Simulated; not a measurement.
# V_O in SnO2 (P4_2/mnm), charge 0, part 2 of 2

One charge state (0) of a vacancy in SnO2 (P4_2/mnm), run in a cell of 24 host atoms with 1 O taken out.

Plane-wave PAW DFT, PBEsol; relaxation and single points of a defect supercell.

So far: The structure; Relaxation, PBEsol.

### 3. Single point

Level of this step: plane-wave PAW DFT, PBEsol; single point of a neutral defect supercell on the structure relaxed with PBEsol; PAW set soft_1.

The relaxed structure is kept and the sampling changed to a 2×2×2 shifted mesh. This run also reports how far each state near the gap is spread.

The sampling is now a 2×2×2 shifted mesh.

Contents of q0.point/input.yaml:

```yaml
crystal:
  checkpoint: "../q0.relax.run"
  host: checkpoint
basis:
  ecutwfc: 420
  xc_grid: 2
hamiltonian:
  xc: pbesol
  pseudopotentials: { kind: paw, paw: { folder: soft_1 }, xc_functional: pbe }
kpoints:
  mp_grid: { grid: [2, 2, 2], shift: [0.5, 0.5, 0.5] }
scf:
  occupations: { method: fermi_dirac, width: 0.01 }
  max_iter: 60
output:
  forces: true
  eigenvalues: true
  charged_corrections:
    epsilon: [4.6, 4.6, 4.91]
    static_epsilon: [13.48, 13.48, 10.42]
    defect_position: [0.193728, 0.5, 0.5]
  eigenstates: { localisation: true }
  populations: true
  band_densities: [{ bands: [v1, v1] }, { bands: [c1, c1] }]
  write_density: true
  write_potential: true
  volumetric_format: npy
checkpoint:
  read: "../q0.relax.run"
  write: "../q0.point.run"
  compress: false
  write_wavefunctions: false
  write_every: 100000
```

The run is started by

```sh
> dft run input.yaml --threads 4 --pin off --max-ram 15073MiB --backend cpu --events-out ev --progress --plain --runs-dir out
```

Numbers of over 12 decimals in the logs are rounded to 6 here.

Log:

```text
[...]
crystal.checkpoint: the structure is that of <dir>, a `relax` run, at its step 6: its result, under pbesol at a charge of 0 e; 23 atoms read, 0 with a starting moment; crystal.structure_sha256 for this input is
[...]
Crystal: 23 atoms, lattice volume = 292.052 Å³
Basis set: ecut = 420 eV, 5725 PW (Γ), exchange–correlation on 96×96×90 points (8 copies of the dense FFT grid, shifted against one another)
Bands: 124, of which v1, the nominal top of the filled ones, is band 101 counted from 1 (100 counted from 0)
Symmetry: 1 space group operations
[...]
k-points: 4 of 8 (time reversal used)
[...]
Stability of the state it starts from, as read at its close in the unpolarized treatment: not read negative (Ritz values of 1 − χ₀K, real part plus size of imaginary part, from 1.1 to 1.1, by its mixing steps under no symmetry)
[...]
iter 1 solved again at ethr=4.39e-6 eV; its pass at ethr=3.10e-3 eV (dr2=8.86e-3 eV) is discarded
[...]
SCF iter   7: F=-56010.586955 eV  HF=-56010.586955 eV  |F-HF|=1.25e-8  |Δ(HF+E_count)|=   6.40e-8  Δρ=3.12e-6  dr2=2.92e-8  ethr=4.95e-11  ⟨swp⟩=12.0  Hψ=3414  notcnv=0
SCF 1 converged in 7 iterations: F = -56010.586955 eV  dr2 = 2.92e-8
[...]
SCF converged after 7 iterations
Free energy (F): -56010.586955 eV
[...]
Internal energy: -56010.586955 eV  (E = F + TS)
E sigma→0 (E₀):  -56010.586955 eV
Fermi energy:    10.815279 eV
[...]
--- Forces (eV/Å), atoms counted from 1 ---
  atom   1  Sn    -0.03369179     0.03827171     0.02392478
  atom   2  Sn    -0.01162640     0.00227705    -0.00475777
  [... 2 atoms left out ...]
  atom   5  O     -0.04433325     0.00861617    -0.03346098
  atom   6  O      0.02564320     0.04895999    -0.00530868
  atom   7  O     -0.04205847     0.04931666     0.05500626
  atom   8  O      0.04453734     0.04367087     0.01922567
  [... 4 atoms left out ...]
  atom  13  Sn     0.04134934    -0.01577786     0.02745207
  [... 2 atoms left out ...]
  atom  16  Sn     0.00720185     0.00848362     0.00969870
  [... 1 atom left out ...]
  atom  18  O     -0.01757971    -0.00942391     0.03119312
  atom  19  O      0.01306316    -0.01571964    -0.00197955
  [... 2 atoms left out ...]
  atom  22  O      0.01142619    -0.03399905    -0.07250225
  [... 1 atom left out ...]
  max |Σ_I F_I| component: 1.08e-5 eV/Å
--- Band table (eV) ---
[...]
[... further k-points left out ...]
--- Löwdin populations: 23 sites ---
  site symbol       q [e]
     0     Sn     12.5787
     1     Sn     12.2917
  [... 2 atoms left out ...]
     4      O      6.7909
     5      O      6.7869
     6      O      6.7910
     7      O      6.7867
  [... 4 atoms left out ...]
    12     Sn     12.5615
  [... 2 atoms left out ...]
    15     Sn     12.5318
  [... 1 atom left out ...]
    17      O      6.7867
    18      O      6.7910
  [... 2 atoms left out ...]
    21      O      6.7873
  [... 1 atom left out ...]
  spilling = 0.004909 (of n_electrons = 202.000000)
--- Band densities, each state counted as filled ---
  window                                       electrons  max residual (eV)  cut levels
  bands: [v1, v1]                               2.000000             2.0e-9           0
  bands: [c1, c1]                               2.000000             2.1e-4           0
```

Elapsed: 8.1 s, on 4 threads of Arm Neoverse V1, shared host; peak memory 0.89 GiB; 31 s of CPU time.

Under PBEsol at a 2×2×2 shifted mesh the largest force component on this structure is 0.09 eV/Å.

From eigenstates.tsv, first k-point; energies on the run's zero. The participation number counts the atoms that a state is spread over, of 23; bands count from 0.

| spin | band | energy (eV) | occupation | participation | largest share on | share |
| --- | --- | --- | --- | --- | --- | --- |
| both | 95 | 8.049 | 2.00 | 9.5 | O10 | 0.18 |
| both | 96 | 8.099 | 2.00 | 11.9 | O23 | 0.13 |
| both | 97 | 8.161 | 2.00 | 6.8 | O11 | 0.30 |
| both | 98 | 8.190 | 2.00 | 11.7 | O22 | 0.13 |
| both | 99 | 8.510 | 2.00 | 14.7 | O21 | 0.09 |
| both | 100 | 9.845 | 2.00 | 12.6 | Sn1 | 0.14 |
| both | 101 | 11.784 | 0.00 | 12.7 | Sn16 | 0.19 |
| both | 102 | 12.243 | 0.00 | 9.9 | Sn13 | 0.25 |
| both | 103 | 12.800 | 0.00 | 18.7 | Sn1 | 0.11 |
| both | 104 | 13.698 | 0.00 | 12.9 | Sn4 | 0.20 |
| both | 105 | 14.061 | 0.00 | 14.6 | Sn14 | 0.14 |

Under PBEsol at the first k-point of a 2×2×2 shifted mesh, the highest filled state is spread over 13 of 23 atoms, and the lowest empty one, 1.94 eV above it, is spread over 13 of 23 atoms.

Valence electrons by atom (Löwdin), nearest atoms first, with the excess over far atoms of the same element, which can also hold differences between inequivalent host sites (the log counts sites from 0):

| atom | distance from the centre (Å) | electrons | excess |
| --- | --- | --- | --- |
| Sn1 | 2.02 | 12.579 | 0.283 |
| Sn16 | 2.02 | 12.532 | 0.236 |
| Sn13 | 2.05 | 12.562 | 0.266 |
| O22 | 2.65 | 6.787 | -0.006 |
| O6 | 2.88 | 6.787 | -0.006 |
| O8 | 2.89 | 6.787 | -0.006 |
| O18 | 2.90 | 6.787 | -0.006 |
| O19 | 2.91 | 6.791 | -0.002 |

Smooth density of the highest filled band in the ac plane at fractional y = 0.500, through the centre, with atoms of Sn and O within 0.45 Å of it.

Values in Å⁻³, 10 rows by 16 columns, each cell a mean:
```
0.00 0.01 0.05 0.08 0.02 0.00 0.00 0.00 0.00 0.00 0.00 0.00 0.01 0.01 0.00 0.00
0.01 0.01 0.01 0.01 0.01 0.00 0.00 0.00 0.00 0.00 0.00 0.00 0.00 0.00 0.00 0.01
0.01 0.02 0.04 0.03 0.02 0.01 0.00 0.00 0.00 0.00 0.00 0.00 0.00 0.00 0.00 0.01
0.03 0.07 0.08 0.07 0.05 0.03 0.02 0.01 0.01 0.01 0.01 0.01 0.00 0.01 0.00 0.01
0.04 0.09 0.09 0.08 0.07 0.06 0.03 0.01 0.01 0.01 0.03 0.06 0.10 0.25 0.10 0.01
0.05 0.09 0.10 0.08 0.07 0.06 0.03 0.02 0.01 0.01 0.02 0.04 0.05 0.13 0.06 0.01
0.02 0.04 0.08 0.06 0.04 0.02 0.01 0.01 0.00 0.00 0.00 0.00 0.00 0.00 0.00 0.01
0.01 0.02 0.03 0.02 0.01 0.00 0.00 0.00 0.00 0.00 0.00 0.00 0.00 0.00 0.00 0.01
0.00 0.01 0.01 0.02 0.01 0.00 0.00 0.00 0.00 0.00 0.00 0.00 0.00 0.00 0.00 0.00
0.00 0.01 0.06 0.10 0.02 0.00 0.00 0.00 0.00 0.00 0.00 0.01 0.02 0.01 0.01 0.00
```
Columns run along a (6.7 Å), rows up along c (6.4 Å). Atoms in or near the plane, at fractional coordinates: Sn at (0.01, 0.26), Sn at (0.50, 0.00), O at (0.81, 0.00), O at (0.20, 0.00), Sn at (0.00, 0.75), Sn at (0.49, 0.50), O at (0.80, 0.50).

Smooth density of the lowest empty band in the ac plane at fractional y = 0.500, through the centre, with atoms of Sn and O within 0.45 Å of it.

Ten steps, logarithmic in the rise over the least value, from '_' (-0.01 Å⁻³) to '@' (0.19 Å⁻³), each cell a mean:
```
====##%%%%**======--==++==--**##++--==
======++**==========++++==--==========
============--============------======
--++++++==--------------------======--
::==++++==========------------====++--
==++****++++++**++++======------==++++
********++**########**++======++====++
******++**##%%%%##****++++++##%%##++++
++****++**##%%%%++__==++++**%%@@@@**==
******++**##%%%%**==++++++**%%@@%%++==
**##****++**%%%%####**++====++**++==++
++******++++********++==============++
--==****++==============------====++==
::==++++==--------------------====++--
==++++====------==========------======
====================++++==----========
====**####++==========++==--++**++--==
==++%%@@%%**======::--++==--**##++----
```
Columns run along a (6.7 Å), rows up along c (6.4 Å). Atoms in or near the plane, at fractional coordinates: Sn at (0.01, 0.26), Sn at (0.50, 0.00), O at (0.81, 0.00), O at (0.20, 0.00), Sn at (0.00, 0.75), Sn at (0.49, 0.50), O at (0.80, 0.50).

Valence density in the ac plane at fractional y = 0.500, through the centre, with atoms of Sn and O within 0.45 Å of it. It is the smooth field of the valence electrons, not physical close to the nuclei.

Ten even steps from '0' (0 e/Å³) to '9' (12 e/Å³), each cell a mean:
```
0014410037620024310
0001100012200001100
2100000000000000002
8410000000000000026
9510000000000000027
5300000000000000014
1000000001000000000
0000000035410023200
0000000159720136310
0000000148610024300
0000000012200001100
3100000000000000002
9510000000000000016
9510000000000000026
4200000000000000013
1000000001100000000
0012210025410013200
0025520149830036410
```
Columns run along a (6.7 Å), rows up along c (6.4 Å). Atoms in or near the plane, at fractional coordinates: Sn at (0.01, 0.26), Sn at (0.50, 0.00), O at (0.81, 0.00), O at (0.20, 0.00), Sn at (0.00, 0.75), Sn at (0.49, 0.50), O at (0.80, 0.50).

### 4. A series in k-mesh

Contents of q0.s0/input.yaml:

```yaml
crystal:
  checkpoint: "../q0.relax.run"
  host: checkpoint
basis:
  ecutwfc: 420
  xc_grid: 2
hamiltonian:
  xc: pbesol
  pseudopotentials: { kind: paw, paw: { folder: soft_1 }, xc_functional: pbe }
kpoints:
  mp_grid: { grid: [1, 1, 1] }
scf:
  occupations: { method: fermi_dirac, width: 0.01 }
  max_iter: 60
output:
  forces: true
  eigenvalues: true
  charged_corrections:
    epsilon: [4.6, 4.6, 4.91]
    static_epsilon: [13.48, 13.48, 10.42]
    defect_position: [0.193728, 0.5, 0.5]
checkpoint:
  read: "../q0.relax.run"
  write: "../q0.s0.run"
  compress: false
  write_wavefunctions: false
  write_every: 100000
```

Single points on the same structure, on Arm Neoverse V1, shared host:

| setting | threads | energy less the last (eV) | largest force (eV/Å) | SCF cycles | time | peak memory (GiB) |
| --- | --- | --- | --- | --- | --- | --- |
| 1x1x1 Gamma | 4 | 0.7292 | 1.116 | 10 | 1.7 s | 0.41 |
| 1x1x1 quarter point | 4 | -0.0633 | 0.010 | 2 | 1.4 s | 0.46 |
| 1x1x1 zone corner | 4 | -0.7087 | 0.867 | 10 | 1.5 s | 0.48 |
| 2x2x2 Gamma | 4 | 0.0836 | 0.190 | 8 | 6.1 s | 1.0 |
| 3x3x3 Gamma | 4 | 0.0000 | 0.081 | 7 | 22 s | 1.1 |

From the caveats of place-levels on the PBEsol run of this state at a 2×2×2 shifted mesh, each cut to its opening words:

- charge 0: its displacements don't fall off away from the defect: farther atoms stand 0.033 Å off the host's places

### 5. Results

```json
{
 "charge": "0",
 "total moment": "none, the run has no spin polarisation",
 "energy gained in the first finished relaxation of this state as set up": "0.22 eV, from the randomly displaced start",
 "largest displacement from the ideal sites": "0.06 Å",
 "atoms nearest to the centre": "Sn 2.02, Sn 2.02, Sn 2.05, O 2.65, O 2.88, O 2.89, O 2.90, O 2.91, O 2.91, O 2.92, O 2.92, O 2.93 Å",
 "highest filled state at the first k-point": "spread over 13 of 23 atoms",
 "lowest empty state at the first k-point": "1.94 eV above it, spread over 13 of 23 atoms"
}
```

In words: At charge 0 the cell relaxes by 0.22 eV from its start (a figure that depends in part on that start) in its first finished relaxation; after the last one (PBEsol) atoms stand up to 0.06 Å from the ideal sites; at the first k-point the highest filled state is spread over 13 of 23 atoms and the lowest empty one lies 1.94 eV above it. place-levels (PBEsol) holds charge 0 at 0 μB, and puts (+1/0) at 1.07 eV and (0/−1) at 1.08 eV (with band filling) above the valence top, with a gap of 0.93 eV. The energy fell by 0.218 eV from the randomly displaced start; against the sites as typed, Sn1 ends farthest off, by 0.06 Å, once the mean shift is taken out. What this leaves open: the images are only 6.4 Å apart; PBEsol makes the gap too small and tends to spread out bound carriers; spin–orbit coupling, which can matter with heavy atoms, is left out.

[Logs are printed without paths, hosts, clocks, repeated set-up lines and the standing remarks that a program may print on its own settings, such as how far it seeks lower states.]

[Hosts, paths, dates, database ids (printed as entryN), source tags and the programs' standing remarks are cut or masked in the printed files.]

[A defect's name tells the site on which it was built; relaxed atoms can leave that site.]

[For some hosts the program warned that the k-mesh of the response run may be too coarse for force constants and the static dielectric constant; such warnings are not shown here.]
